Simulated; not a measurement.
# The (110) face of bcc W (6-atom slab): surface electronic structure, part 3 of 3

Wanted: the bands by layer, the work function or ionisation potential, and valence spectra of the (110) face of bcc W (6-atom slab). Spin–orbit coupling is left out of the bands unless a step names it.

What experiments report for this system:
- Work function, clean W(110), literature thermionic value: 5.25 eV (thermionic emission (literature); single crystal used for calibration; Literature thermionic value used here to calibrate the spectrometer). Quoted in “Viable thermionic emission from graphene-covered metals”, 2012, arxiv:1204.5260.
- Band energy, binding energy below Fermi level of the linear surface-band crossing at kx = 0.80 A^-1, ky = 0 (a figure caption prints 0.84 eV instead): 0.96 eV (spin-resolved time-of-flight momentum microscopy (ARPES); clean W(110) single-crystal surface; Paper is inconsistent: a figure caption reportedly prints 0.84 eV for this crossing; described as an anomalous surface resonance.). “Spin texture of time-reversal symmetry invariant surface states on W(110)”, 2016, pmc:4942615.
- Relaxation, clean W(110), change of second interlayer spacing d23: 0 % (earlier experiment quoted in table; clean W(110) surface; quoted from earlier experiment, printed as 0 without uncertainty; caption gives percentage of the bulk lattice constant). Quoted in “Strain relaxation in small adsorbate islands: O on W(110)”, 2008, arxiv:0804.3953.

DFT, PBE, plane-wave PAW, default files, scalar-relativistic.

So far, work function, upper face (eV): step 3 (relaxation) 4.83.

### 4. Bands by layer (continued)

Shapes are the site's partial DOS without matrix elements, which overweights lines from ligand s bands. The intensity, W L-beta5 by emission energy less the core level's binding energy, zero at the Fermi level; read off at these points:

emission energy less the core level's binding energy (eV), intensity, W L-beta5 (% of the unpolarised maximum) and a bar from the least value:
```
   -11.00       13.2 
   -10.50       15.0 #
   -10.00       17.1 #
    -9.50       19.7 ##
    -9.00       22.8 ###
    -8.50       26.6 #####
    -8.00       31.2 ######
    -7.50       36.8 ########
    -7.00       43.4 ##########
    -6.50       51.0 #############
    -6.00       59.3 ################
    -5.50       68.0 ###################
    -5.00       76.6 ######################
    -4.50       84.6 #########################
    -4.00       91.5 ###########################
    -3.50       96.7 #############################
    -3.00       99.6 ##############################
    -2.78      100.0 ##############################
    -2.50       99.6 ##############################
    -2.00       96.5 #############################
    -1.50       90.6 ###########################
    -1.00       82.5 ########################
    -0.50       73.0 #####################
     0.00       63.0 #################
     0.50       53.4 ##############
     1.00       44.9 ###########
```

Window up to 0.1 eV. Shell moments, by row:

```
element  shell  occupied states an atom  centre of occupied part (eV)  rms width of occupied part (eV)  centre up to the window's top (eV)  rms width up to the window's top (eV)
      W     6s                   0.8825                        -4.866                            2.343                                -4.8                                  2.396
      W    6p*                   0.2073                        -2.426                            1.816                              -2.289                                  1.857
      W     5d                    4.913                        -2.967                            1.531                              -2.885                                  1.589
```

Recipe: projected DOS times atomic cross section and asymmetry factor (unpolarised light, 54.7° from the beam), occupied states only, Fermi edge at 300 K, a Lorentzian width of 0.05 eV growing by 0.08 eV per eV of binding energy, and a resolution of 0.1 eV. Each atom is damped by exp[−depth/(λ cos θ)], θ = 0° from the normal, λ from the universal curve. Curves are cut 10 eV under the photon energy, above any shell that the free atom's threshold puts out of reach, or at the lower edge of the window: 11.2 eV at 21.2 eV, 11.2 eV at 150 eV, 11.2 eV at 400 eV, 11.2 eV at 1486.7 eV and 11.2 eV at 5950 eV. A star in tables and legends marks shells that hold the states left over by the projection (2.3 % of the filled ones), a stand-in for orbitals that the files don't project on. Matrix elements of the solid and inelastic losses aren't modelled, nor non-dipole terms, which matter above 3 keV.

How the area divides among the shells (%):

```
shell  21.2 eV  150 eV  400 eV  1486.7 eV  5950 eV
 W 6s      0.1     8.5     4.4        2.9      7.5
 W 5d     99.7    90.9    95.3       96.8     92.0
```

Cross sections used, in Mb an electron:

```
shell  21.2 eV  150 eV  400 eV  1486.7 eV  5950 eV
 W 6s    0.033  0.0060  0.0018     2.4e-4   2.2e-5
 W 5d      5.5   0.012  0.0069     0.0015   4.8e-5
```

Regions along c: top from 14.3 to 21.7 Å, middle from 9.8 to 14.3 Å.

States with weight above 0.08 nearest the zero at (½,0) of the zone, within the window kept, -7.6 to 0.4 eV (levels that the program groups as degenerate share a row):

```csv
E (eV),"weight, total","weight, top","weight, middle"
-5.05,1.00,0.42,0.16
-4.62,1.00,0.41,0.18
-4.61,1.00,0.42,0.17
-4.05,1.00,0.33,0.35
-3.31,1.00,0.23,0.54
-2.64,1.00,0.32,0.36
-2.56,1.00,0.43,0.13
-1.30,1.00,0.32,0.37
-1.04,1.00,0.32,0.36
0.31,1.00,0.26,0.49
```

States with weight above 0.08 nearest the zero at Γ of the zone, within the window kept, -7.6 to 0.4 eV (levels that the program groups as degenerate share a row):

```csv
E (eV),"weight, total","weight, top","weight, middle"
-1.89,1.00,0.29,0.42
-1.60,1.00,0.19,0.61
-1.59,1.00,0.47,0.05
-1.37,1.00,0.32,0.37
-1.26,1.00,0.38,0.24
-1.26,1.00,0.48,0.04
-1.12,1.00,0.32,0.36
-0.98,1.00,0.23,0.54
-0.28,1.00,0.44,0.12
0.04,1.00,0.45,0.10
```

States with weight above 0.08 nearest the zero at (0,½) of the zone, within the window kept, -7.6 to 0.4 eV (levels that the program groups as degenerate share a row):

```csv
E (eV),"weight, total","weight, top","weight, middle"
-6.09,2.00,0.45,1.09
-5.53,2.00,0.78,0.43
-4.71,2.00,0.73,0.54
-3.54,2.00,0.37,1.27
-3.24,2.00,0.82,0.36
-2.98,2.00,0.78,0.43
-1.74,2.00,0.65,0.69
-0.60,2.00,0.62,0.76
```

States with weight above 0.08 nearest the zero at (½,½) of the zone, within the window kept, -7.6 to 0.4 eV (levels that the program groups as degenerate share a row):

```csv
E (eV),"weight, total","weight, top","weight, middle"
-6.09,2.00,0.45,1.09
-5.53,2.00,0.78,0.43
-4.71,2.00,0.73,0.54
-3.54,2.00,0.37,1.27
-3.24,2.00,0.82,0.36
-2.98,2.00,0.78,0.43
-1.74,2.00,0.65,0.69
-0.60,2.00,0.62,0.76
```

The largest force component on a free atom is 0.014 eV/Å, so the atoms are at rest for these settings too. At the Fermi level the DOS is 3.74 states/eV a cell, and on the broadened curves W 5d holds 84 % of the total there.

### 5. Results

* work function: 4.82 eV
* states held at the top: -1.26 eV at Γ (48 % on each face); -1.59 eV at Γ (47 % on each face)
* W 5d centre of the filled part above −10 eV, from the plotted curve, layer 1: -2.46 eV
* W 5d centre of the filled part above −10 eV, from the plotted curve, layer 3: -3.19 eV
* W 5d centre of the filled part above −10 eV, from the plotted curve, middle: -3.19 eV

In words: The Fermi level of the (110) face of bcc W (6-atom slab) lies 4.82 eV below the vacuum. 2 levels of weight over 0.3 between −3.0 and 0.4 eV at the labelled points keep to the outer layers (over 36 % in the top region, under 6 % in the middle), as surface states do (in so thin a slab a quantum-well level with a node in the middle can look the same); of these the nearest to the zero is at -1.26 eV (Γ). At 21.2 eV the valence spectrum has its highest listed peaks within 10.8 eV at 0.3 eV (W 5d), 2.0 eV (W 5d), 3.0 eV (W 5d) and 4.5 eV (W 5d). At 1486.7 eV the valence spectrum has its highest listed peaks within 10.8 eV at 0.3 eV (W 5d), 2.0 eV (W 5d), 3.0 eV (W 5d) and 4.5 eV (W 5d). The shell named is the one with most of the intensity, cross sections included, not always the one with most states there. Against experiment, the work function is 4.82 eV here and 5.25 eV measured (quoted in “Viable thermionic emission from graphene-covered metals”, 2012, arxiv:1204.5260), 0.43 eV lower in the calculation. Papers on this face give 5.22 to 5.25 eV, so a single measurement carries that much doubt. Small or evenly spaced maxima in the DOS and spectra can be ripples of the k-mesh or the slab's few quantum-well levels. Spin–orbit coupling is left out, which matters for the heavy atoms here. The slab's own atoms span 11.1 Å, so bulk bands appear as a few quantum-well levels, and states of the two faces can mix.

Wall times of the underlying runs (PBE, W, cutoff 420 eV), all on 2 threads of Arm Neoverse V1, shared host:

| run | atoms | k-mesh | dense mesh | wall time |
| --- | --- | --- | --- | --- |
| SCF, fields at the nuclei and DOS | 1 | 18×18×18 | 24×24×24 | 5 s |
| relaxation of atoms | 6 | 18×18×1 | – | 2.1 min |
| SCF, states at listed k-points, fields at the nuclei and DOS | 6 | 24×24×1 | – | 72 s |

[Logs are printed without paths, hosts, clocks, repeated set-up lines and the standing remarks that a program may print on its own settings, such as how far it seeks lower states.]

[Hosts, paths, dates, database ids (printed as entryN), source tags and the programs' standing remarks are cut or masked in the printed files.]

[Maps of the electrostatic potential energy from the program leave out the sawtooth potential of an applied field or a dipole correction, so their vacuum need not be flat; work functions include it.]
